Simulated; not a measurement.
## Effective band structure of GdAu2Si2 with antiparallel moments

How much of the parent's band structure survives the magnetic order in GdAu2Si2 with antiparallel moments? Spin–orbit coupling is left out of the bands unless a step names it.

Method: DFT, LDA+U, plane-wave PAW, default files, scalar-relativistic.

### Step 1. Set-up

Symmetry: I4/mmm, No. 139, tetragonal system. The conventional cell has a = 4.243 Å, b = 4.243 Å, c = 10.165 Å, α = 90.00°, β = 90.00°, γ = 90.00°. Nearest to Au lie 4 Si at 2.55 Å and 4 Au at 3.00 Å and 4 Gd at 3.31 Å. Gd has 8 Si at 3.20 Å and 8 Au at 3.31 Å nearest. Nearest to Si lie 1 Si at 2.24 Å and 4 Au at 2.55 Å and 4 Gd at 3.20 Å. How the cell was made: magnetic; ordering vector: [0.5, 0.0, 0.0]. Farther neighbours are not listed.

### Step 2. Unfolding onto the small cell

The supercell folds the bands of 2 small cells together. Projecting each state on the small cell's wave vectors undoes that and gives the initial-state part of what angle-resolved photoemission maps, without matrix elements.

input.yaml reads:

```yaml
crystal:
  lattice:
    - [-4.243, 4.243, 10.1647]
    - [2.1215, -2.1215, 5.08235]
    - [2.1215, 2.1215, -5.08235]
  atoms:
    - { symbol: Au, position: [0.125, 0.75, 0.5] }
    - { symbol: Au, position: [0.625, 0.75, 0.5] }
    - { symbol: Au, position: [0.375, 0.25, 0.5] }
    - { symbol: Au, position: [0.875, 0.25, 0.5] }
    - { symbol: Gd, position: [0.0, 0.0, 0.0], spin: 7.0 }
    - { symbol: Gd, position: [0.5, 0.0, 0.0], spin: -7.0 }
    - { symbol: Si, position: [0.305, 0.61, 0.0] }
    - { symbol: Si, position: [0.805, 0.61, 0.0] }
    - { symbol: Si, position: [0.195, 0.39, 0.0] }
    - { symbol: Si, position: [0.695, 0.39, 0.0] }
magnetization:
  spin_polarized: true
kpoints:
  mp_grid: { grid: [10, 10, 10] }
scf:
  occupations: { method: fermi_dirac, width: 0.05 }
  n_extra_bands: 13
hamiltonian:
  xc: lda
  pseudopotentials: { kind: paw }
  hubbard: [{ species: Gd, l: f, u_eff: 6 }]
output:
  forces: true
  stress: true
  dos:
    projected: true
    de: 0.05
    e_range: [-30, 12]
    method: { smearing: { sigma: 0.1, scheme: gaussian } }
  eigenstates:
    kpoints:
      - [0.0, 0.0, 0.0]
      - [0.0, 0.0, 0.04166667]
      - [0.0, 0.0, 0.08333333]
      - [0.0, 0.0, 0.125]
      - [0.0, 0.0, 0.16666667]
      - [0.0, 0.0, 0.20833333]
      # [... 36 more points ...]
      - [-0.344065, -0.3279675, -0.3279675]
      - [-0.412878, -0.293561, -0.293561]
    e_range: [-9.0, 4.0]
    unfold: { supercell_matrix: [[2, 0, 0], [0, 1, 0], [0, 0, 1]] }
```

Command:

```sh
$ dft run input.yaml --threads 2 --pin off --max-ram 6144MiB --backend cpu --events-out ev --progress --plain --runs-dir out
```

Numbers of over 12 decimals in the logs are rounded to 6 here.

The program printed:

```text
Au: projections on atomic orbitals take those of the free atom [Kr 4d10 4f14] 5s2 5p6 5d10 6s1, of charge +0.00 (hamiltonian.pseudopotentials.projection_atoms); the dataset's partial waves leave at most 9.9e-5 of an orbital's norm unspanned inside its sphere
Gd: projections on atomic orbitals take those of the free atom [Kr 4d10] 4f7 5s2 5p6 5d1 6s2, of charge +0.00 (hamiltonian.pseudopotentials.projection_atoms); the dataset's partial waves leave at most 2.5e-4 of an orbital's norm unspanned inside its sphere
Si: projections on atomic orbitals take those of the free atom [Ne] 3s2 3p2, of charge +0.00 (hamiltonian.pseudopotentials.projection_atoms); the dataset's partial waves leave at most 6.1e-8 of an orbital's norm unspanned inside its sphere
scf.n_extra_bands = 13 over 64 filled bands (N_el = 128.0): the run solves 77 bands
Engine: dft, aarch64-unknown-linux-gnu
Pseudopotentials: kind: paw
Pseudopotential: Au, paw, valence charge 19, recommended cutoff 420 eV (normal), Au.paw
Pseudopotential: Gd, paw, valence charge 18, recommended cutoff 420 eV (normal), Gd.paw
Pseudopotential: Si, paw, valence charge 4, recommended cutoff 420 eV (normal), Si.paw
Functional definition: SPW92
  exchange = slater_x
  correlation = pw_c
Crystal: 10 atoms, lattice volume = 182.996 Å³
Basis set: ecut = 420 eV, 3549 PW (Γ)
Bands: 77, of which v1, the nominal top of the filled ones, is band 64 counted from 1 (63 counted from 0)
Symmetry: 4 space group operations
Space group: C2/m (ITA 12), of the structure as read, at distance tolerance 5.7e-5 Å
Magnetic group: BNS 12.63 (UNI 70), of the structure as read, at distance tolerance 5.7e-5 Å
k-points: 282 of 1000
Non-local potential: Au, projectors of the file, l = 0: 3, l = 1: 2, l = 2: 2, l = 3: 1
Non-local potential: Gd, projectors of the file, l = 0: 3, l = 1: 2, l = 2: 2, l = 3: 3
Non-local potential: Si, projectors of the file, l = 0: 2, l = 1: 2, l = 2: 2
PAW form: soft (Blöchl's): semilocal exchange-correlation on the pseudo side does not see the compensation charge
PAW frozen core: Au, regenerated for the run's functional, and the local potential with it (the file was generated under x = pbe(κ = 0.804, μ = 0.219515), c = pbe(β = 0.066725))
PAW frozen core: Gd, regenerated for the run's functional, and the local potential with it (the file was generated under x = pbe(κ = 0.804, μ = 0.219515), c = pbe(β = 0.066725))
PAW frozen core: Si, regenerated for the run's functional, and the local potential with it (the file was generated under x = pbe(κ = 0.804, μ = 0.219515), c = pbe(β = 0.066725))
PAW one-centre angular grid: Au, 590 points (default); XC on 64 Gauss nodes
PAW one-centre angular grid: Gd, 590 points (default); XC on 64 Gauss nodes
PAW one-centre angular grid: Si, 110 points (default); XC on 64 Gauss nodes
Initial density: superposition of atomic densities (chi_scale 0.1, normalization cell, long waves kept (reshape's long-wave potential 0.00 eV rms))
Starting moments: Σ|m| = 14 μB on 2 of 10 sites
Starting magnetic order: antiferromagnet; a translation exchanges its spin sublattices: spin-degenerate at every k-point
Initial wavefunctions: pseudopotential atomic-orbital guess
Functional: x = slater, c = lda
SCF iter   1: F=—  HF=-72202.710876 eV  |F-HF|=—  |Δ(HF+E_count)|=         —  Δρ=1.60e-1 (↑1.60e-1 ↓1.60e-1)  dr2=5.00e2  dr2_m=2.19e-1  M=0.000 μB ∫|m|=15.202 μB  β_m=0.30  ethr=3.10e-3  ⟨swp⟩=6.2  Hψ=83389  notcnv=0  defer=6
Mixer restart at iter 1: flushing history
preconditioner: auto → Kerker (q_TF=auto, 2.571 Å⁻¹)  [metal: Δε(μ)=0.001 eV  Ē_g=6.912 eV  σ=0.050 eV  W_gap=0.00  n_scr=56 (ndim 8)  ℏωp=25.5 eV  f_vac=0.000  D(μ)=14.85/eV (n_scr^D=184)]
spin=Collinear: Kerker preconditioning applied to the charge; magnetization (m = ρ↑ − ρ↓) channel mixes plain (no charge-response kernel on spin).
SCF iter   2: F=—  HF=-72158.209331 eV  |F-HF|=—  |Δ(HF+E_count)|=    4.45e1  Δρ=3.30e-2 (↑3.30e-2 ↓3.30e-2)  dr2=2.70e1  dr2_m=1.14e-1  M=0.000 μB ∫|m|=14.280 μB  β_m=0.33  ethr=3.10e-3  ⟨swp⟩=5.3  Hψ=60690  notcnv=0  defer=2
SCF iter   3: F=—  HF=-72154.809822 eV  |F-HF|=—  |Δ(HF+E_count)|=    3.40e0  Δρ=2.03e-2 (↑2.03e-2 ↓2.03e-2)  dr2=9.72e0  dr2_m=1.11e-1  M=0.000 μB ∫|m|=14.216 μB  β_m=0.49  ethr=3.10e-3  ⟨swp⟩=4.8  Hψ=44780  notcnv=0  defer=38
SCF iter   4: F=—  HF=-72153.338485 eV  |F-HF|=—  |Δ(HF+E_count)|=    1.47e0  Δρ=1.16e-2 (↑1.16e-2 ↓1.16e-2)  dr2=9.31e-1  dr2_m=8.40e-2  M=0.000 μB ∫|m|=14.359 μB  β_m=0.61  ethr=3.10e-3  ⟨swp⟩=9.3  Hψ=90713  notcnv=0  defer=138
SCF iter   5: F=—  HF=-72154.292685 eV  |F-HF|=—  |Δ(HF+E_count)|=   9.54e-1  Δρ=6.36e-3 (↑6.36e-3 ↓6.36e-3)  dr2=3.49e-1  dr2_m=1.93e-2  M=0.000 μB ∫|m|=14.475 μB  β_m=0.81  ethr=7.27e-4  ⟨swp⟩=7.6  Hψ=54119  notcnv=0  defer=407
SCF iter   6: F=—  HF=-72154.261210 eV  |F-HF|=—  |Δ(HF+E_count)|=   3.15e-2  Δρ=1.14e-3 (↑1.14e-3 ↓1.14e-3)  dr2=1.71e-2  dr2_m=4.26e-4  M=0.000 μB ∫|m|=14.535 μB  β_m=0.82  ethr=2.72e-4  ⟨swp⟩=7.3  Hψ=49867  notcnv=0  defer=891
SCF iter   7: F=—  HF=-72154.257983 eV  |F-HF|=—  |Δ(HF+E_count)|=   3.23e-3  Δρ=4.13e-4 (↑4.13e-4 ↓4.13e-4)  dr2=2.95e-3  dr2_m=3.05e-5  M=0.000 μB ∫|m|=14.538 μB  β_m=0.91  ethr=1.34e-5  ⟨swp⟩=3.2  Hψ=40765  notcnv=0  defer=1225
SCF iter   8: F=—  HF=-72154.257984 eV  |F-HF|=—  |Δ(HF+E_count)|=   1.62e-6  Δρ=1.98e-4 (↑1.98e-4 ↓1.98e-4)  dr2=4.61e-4  dr2_m=1.17e-5  M=0.000 μB ∫|m|=14.535 μB  β_m=0.96  ethr=2.30e-6  ⟨swp⟩=3.0  Hψ=38209  notcnv=0  defer=1204
SCF iter   9: F=—  HF=-72154.257924 eV  |F-HF|=—  |Δ(HF+E_count)|=   6.02e-5  Δρ=4.75e-5 (↑4.75e-5 ↓4.75e-5)  dr2=3.52e-5  dr2_m=2.25e-7  M=0.000 μB ∫|m|=14.536 μB  β_m=0.98  ethr=3.60e-7  ⟨swp⟩=2.1  Hψ=35521  notcnv=0  defer=1203
SCF iter  10: F=—  HF=-72154.257916 eV  |F-HF|=—  |Δ(HF+E_count)|=   7.84e-6  Δρ=1.49e-5 (↑1.49e-5 ↓1.49e-5)  dr2=2.73e-6  dr2_m=1.03e-8  M=0.000 μB ∫|m|=14.537 μB  β_m=0.99  ethr=2.75e-8  ⟨swp⟩=2.1  Hψ=36641  notcnv=0  defer=1197
SCF iter  11: F=—  HF=-72154.257916 eV  |F-HF|=—  |Δ(HF+E_count)|=   4.39e-7  Δρ=2.84e-6 (↑2.84e-6 ↓2.84e-6)  dr2=5.84e-8  dr2_m=7.17e-11  M=0.000 μB ∫|m|=14.537 μB  β_m=0.93  ethr=2.13e-9  ⟨swp⟩=2.2  Hψ=34781  notcnv=0  defer=1196
iter 12 met the thresholds in force, and the SCF goes on: an eigenvalue changes by 66.42 meV, over its tolerance of 10.00 meV (output.eigenvalues, Limitations)
SCF iter  12: F=-72154.257916 eV  HF=-72154.257916 eV  |F-HF|=4.89e-9  |Δ(HF+E_count)|=   7.68e-9  Δρ=8.99e-7 (↑8.99e-7 ↓8.99e-7)  dr2=6.65e-9  dr2_m=1.23e-10  M=0.000 μB ∫|m|=14.537 μB  β_m=0.94  ethr=4.56e-11  ⟨swp⟩=13.1  Hψ=137395  notcnv=0
iter 13 met the thresholds in force, and the SCF goes on: an eigenvalue changes by 66.42 meV, over its tolerance of 10.00 meV (output.eigenvalues, Limitations)
SCF iter  13: F=-72154.257916 eV  HF=-72154.257916 eV  |F-HF|=1.15e-9  |Δ(HF+E_count)|=  9.31e-10  Δρ=2.49e-7 (↑2.49e-7 ↓2.49e-7)  dr2=4.69e-10  dr2_m=2.02e-11  M=0.000 μB ∫|m|=14.537 μB  β_m=0.86  ethr=5.20e-12  ⟨swp⟩=1.7  Hψ=58532  notcnv=0
SCF iter  14: F=-72154.257916 eV  HF=-72154.257916 eV  |F-HF|=2.91e-11  |Δ(HF+E_count)|=  4.51e-10  Δρ=7.79e-8 (↑7.79e-8 ↓7.79e-8)  dr2=5.32e-11  dr2_m=9.79e-14  M=0.000 μB ∫|m|=14.537 μB  ethr=1.00e-12  ⟨swp⟩=1.0  Hψ=56926  notcnv=0
SCF 1 converged in 14 iterations: F = -72154.257916 eV  dr2 = 5.32e-11
  greatest PAW one-centre occupation: 1.003 electrons in one spin orbital (limit 2), on the Au atom at site 3 (counted from 0), in its partial waves of l = 0
NSCF: frozen V_eff on 44 k-points
SCF converged after 14 iterations
an eigenvalue changed by more than its tolerance at an iteration that met the thresholds in force, so the SCF went on 2 times: the last check was not made
the last check of whether an eigenvalue changes by more than its tolerance under the output density was not made (no_room)
Magnetization: 0.0000 μB (64.0000 up, 64.0000 down)
Absolute magnetization: 14.5419 μB (∫|ρ↑−ρ↓|, with the PAW one-centre terms)
Spin contamination: 7.0563 ħ² per cell (⟨S²⟩ above its minimum at these occupations)
Per-site moments (μB) at R_I (Å): [(-0.00211522, 1.053762), (0.00211522, 1.053762), (0.00211522, 1.053762), (-0.00211522, 1.053762), (7.103410, 1.320755), (-7.103410, 1.320755), (-4.089181963772064e-5, 0.922447), (4.089181963756086e-5, 0.922447), (4.0891819637260134e-5, 0.922447), (-4.089181963738328e-5, 0.922447)]
Free energy (F): -72154.257916 eV
Harris-Foulkes:  -72154.257916 eV  (|F-HF|=2.91e-11)
Internal energy: -72154.238291 eV  (E = F + TS)
E sigma→0 (E₀):  -72154.248104 eV
Entropy (-TS):   -0.019624 eV (-1.962 meV/atom)
Fermi energy:    15.755483 eV
--- Per-component energies (eV) ---
  E_band       = -1149.338466
  E_kinetic    = 3397.977447
  E_local      = -13789.959824  (includes V_loc(G=0)·N_el)
  E_nonlocal   = 1003.915229
  E_hartree    = 5886.644203
  E_xc         = -1599.256995
  E_vxc        = -1807.433000  (∫ρ·V_xc dr)
  E_hubbard    = 0.168319  (on-site DFT+U / exact-exchange correction)
  E_vhub       = -41.795291  (the Hubbard potential's part of the band-sum identity)
  E_paw        = -52121.052579  (= ΣΔE_a)
  E_vpaw       = -1685.336949  (= ΣTr[D̂ρ^β])
  E_aug_tail   = 0.005054  (compensation charges beyond the density's cutoff)
  E_ewald      = -14937.665406
  E_core_change = 4.986260  (= ΣΔE_core)
  E_smearing   = -0.019624  (= −TS)
  E_closure    = -0.000000  (closes the sum)
  Σ components = -72154.257916   (vs F -72154.257916, Δ=0.00e0)
--- Forces (eV/Å), atoms counted from 1 ---
  atom   1  Au     0.00000000    -0.00045387    -0.00536647
  atom   2  Au     0.00000000    -0.00045387    -0.00536647
  atom   3  Au     0.00000000     0.00045387     0.00536647
  atom   4  Au     0.00000000     0.00045387     0.00536647
  atom   5  Gd     0.00000000     0.00000000     0.00000000
  atom   6  Gd     0.00000000     0.00000000     0.00000000
  atom   7  Si     0.00000000    -0.00072473     0.93388911
  atom   8  Si     0.00000000    -0.00072473     0.93388911
  atom   9  Si     0.00000000     0.00072473    -0.93388911
  atom  10  Si     0.00000000     0.00072473    -0.93388911
  max |Σ_I F_I| component: 2.22e-16 eV/Å
--- Stress (GPa, compression-positive) ---
       -5.039099       0.000000       0.000000
        0.000000      -4.963299      -0.002364
        0.000000      -0.002364      -2.595700
  P = ⅓ Tr σ = -4.1994 GPa (-41.994 kbar)
--- Band table (eV; the first three rows and the last of 564) ---
  k-point 0 ↑: bands = [... 60 lower, 14.0763, 14.5624, 15.9241, 15.9894, 16.0572, 16.2136, 16.8637, 17.4545, ... 9 higher]
  k-point 1 ↑: bands = [... 60 lower, 14.0270, 14.2404, 15.1657, 15.3546, 16.1567, 16.5508, 16.7464, 17.5324, ... 9 higher]
  k-point 2 ↑: bands = [... 60 lower, 13.7739, 13.7875, 14.4286, 14.5528, 15.4993, 16.9556, 17.4628, 17.7516, ... 9 higher]
  k-point 281 ↓: bands = [... 60 lower, 14.1306, 15.5996, 15.9173, 16.2103, 16.5708, 16.9766, 16.9805, 17.2867, ... 9 higher]
Occupation matrices written to <dir>
```

Elapsed: 7.1 min, on 2 threads of Arm Neoverse V2, shared host; peak memory 5.7 GiB; 14 min of CPU time.

Reading the cycles: dr2 is the Hartree energy of the density residual (eV), the measure of convergence; HF is the Harris–Foulkes estimate of the energy, which meets the free energy F at convergence.

Numbers from this step:

```yaml
free_energy: -72154.2579 eV
energy_at_zero_smearing: -72154.2481 eV
smearing_term_ts: 0.01962 eV
fermi_energy: 15.76 eV
absolute_magnetization: 14.54 μB
symmetry_operations: 4
pressure: -4.199 GPa
zero_of_energy: Fermi level
share_of_occupied_states_in_no_projected_shell: 0.0104 of the occupied states in the window
dos_at_the_fermi_level: 2.397 states/eV/cell
```

A(k,E), total, spin up over k along the path and E. Zero: Fermi level.

Ten even steps from '_' (0.0 eV⁻¹) to '@' (8.1 eV⁻¹), each cell a mean:
```
----==--==::::::--==----::------++==--::----::::****++--**++
........__..........::::..____..--..____....::====--==--::==
::__..______..__________..::__....::..____::::--______::....
__..________________________::::....__::____::..______::::__
--..________________________..::..__..__::--..________....__
__..________________________--________....__________..______
____..____________________..______..________..........::__..
..::....::::____________..::____....==----..______::..__::::
------==::..::..________--........______..::::..--::::::..::
....::::==++==++++**++==::..____________....::----::..______
____________..::::::====::....______..__..____..____________
::..____..__________....______..::..__--..::----::::::______
__::--..........::::__..::__________..::--....________--____
**++**==..__::==--::....__::..____..======**::::::::..::--__
**++--==##**++----==++++**++====::**==--==**%%++==--::::==**
__::::::..++########%%%%++==++**%%======::__..--========--==
____..--##==----======--**%%@@%%##++--..________..::::::==**
======------..________________::======--========------++****
----::::__....____________::--::::::----::------------::::..
....::::::::--============::__________::....::::::::::..____
..________..............__________________..________________
%%%%%%@@@@@@@@%%%%%%%%%%@@%%##########%%%%%%%%%%%%%%%%%%####
```
Columns: k along the path (Å⁻¹) from 0 to 4.13 (not evenly spaced); rows upwards: E (eV) from -8.7 to 2.33.

A(k,E), total, spin dn over k along the path and E. Zero: Fermi level.

Values in eV⁻¹, 12 rows by 16 columns, each cell a mean:
```
2.0 2.3 2.0 1.5 2.2 2.5 1.8 1.6 3.0 2.4 1.6 1.9 2.8 4.7 3.6 3.8
1.1 0.7 0.2 0.7 0.1 0.2 0.6 1.1 1.0 1.6 0.6 1.2 2.0 0.3 1.5 1.6
1.5 0.1 0.0 0.1 0.1 0.0 0.0 0.5 1.6 0.7 1.5 1.9 0.3 0.1 1.0 0.5
0.9 0.9 0.2 0.1 0.0 0.0 0.1 1.4 0.1 0.6 0.5 0.9 1.0 1.4 1.3 0.8
2.2 2.9 2.6 1.6 0.6 0.3 1.6 1.1 1.0 1.3 1.7 1.7 1.8 2.1 1.1 1.8
0.4 0.5 1.6 2.4 3.4 3.8 2.5 1.0 0.3 0.6 0.6 0.7 1.1 0.7 0.4 0.1
1.3 1.3 1.1 0.7 0.9 1.1 1.0 0.4 1.0 0.6 2.4 1.6 1.6 1.1 1.5 0.1
4.4 3.8 3.1 3.3 3.4 2.7 2.6 2.2 1.2 3.0 3.0 4.3 2.0 1.3 1.5 2.0
1.9 2.3 3.0 4.4 4.8 5.8 5.7 5.9 6.1 4.0 2.8 1.8 3.3 3.8 3.6 4.3
2.8 2.8 3.4 1.4 0.6 0.3 0.4 1.8 3.8 3.8 2.9 2.8 3.0 2.9 3.1 4.6
1.5 1.5 1.3 2.1 2.1 2.1 2.3 1.7 0.4 0.8 1.4 1.5 1.7 1.6 1.3 0.5
4.2 4.2 4.6 4.7 4.6 4.6 4.4 3.7 3.6 3.6 3.8 4.1 3.8 3.8 3.7 3.6
```
Columns: k along the path (Å⁻¹) from 0 to 4.13 (not evenly spaced); rows upwards: E (eV) from -8.7 to 2.33.

Peaks of A(k,E) at the labelled points: for each region the eleven nearest the zero at most, each over 6 % of that point's highest, and the highest may be left out; weight and spread sum the levels within three half widths or 0.3 eV, so near peaks share levels. Peaks of the spectral function, the first 40 of 56 rows:

```csv
point,weight on,E (eV),A (1/eV),weight near the peak,rms spread of levels (eV)
Γ,total,-5.08,26.67,5.97,0.082
Γ,total,-4.9,14.46,6.001,0.084
Γ,total,-4.38,25.54,5.995,0.048
Γ,total,-3.24,12.81,2.005,0.001
Γ,total,-2.14,25.38,3.984,0.002
Γ,total,-1.2,12.57,1.988,0
Γ,total,0.24,16.86,3.943,0.05
Γ,total,1.1,12.11,1.918,0
Γ,total,1.76,5.252,2.239,0.12
Γ,total,2,9.357,2.029,0.106
X,total,-4.56,14.81,6.006,0.087
X,total,-4.06,12.83,1.999,0
X,total,-3.02,13.04,2.003,0.011
X,total,-2.52,14.56,5.989,0.105
X,total,-2.4,15.9,5.989,0.105
X,total,-2.28,15.1,5.989,0.105
X,total,1.68,2.98,1.983,0.091
X,total,1.9,10.57,1.983,0.091
X,total,2.28,12.94,6.138,0.102
P,total,-5.52,28.18,9.99,0.089
P,total,-5.16,13.87,2.007,0.011
P,total,-4.74,25.51,3.997,0.006
P,total,-3.58,12.64,1.998,0
P,total,-2.78,25.86,3.994,0
P,total,-2.38,25.68,4.005,0.012
P,total,1.5,6.322,2.013,0.122
P,total,1.74,7.428,2.077,0.135
P,total,2.36,20.05,7.425,0.088
N,total,-5.32,26.62,6.069,0.082
N,total,-4.76,12.51,1.994,0.015
N,total,-3.26,12.52,1.997,0.006
N,total,-1.68,12.66,1.993,0
N,total,0.24,13.12,3.939,0.11
N,total,0.46,13.2,3.939,0.11
N,total,1.68,12.41,6.017,0.089
N,total,1.86,22.14,6.017,0.089
N,total,2.32,12.33,5.862,0.092
M,total,-5.4,14.02,5.995,0.097
M,total,-5.18,25.68,5.989,0.097
M,total,-4.28,12.9,2,0
```

[end of part 1 of 3]

[Logs are printed without paths, hosts, clocks, repeated set-up lines and the standing remarks that a program may print on its own settings, such as how far it seeks lower states.]

[Hosts, paths, dates, database ids (printed as entryN), source tags and the programs' standing remarks are cut or masked in the printed files.]

[Maps of the electrostatic potential energy from the program leave out the sawtooth potential of an applied field or a dipole correction, so their vacuum need not be flat; work functions include it.]
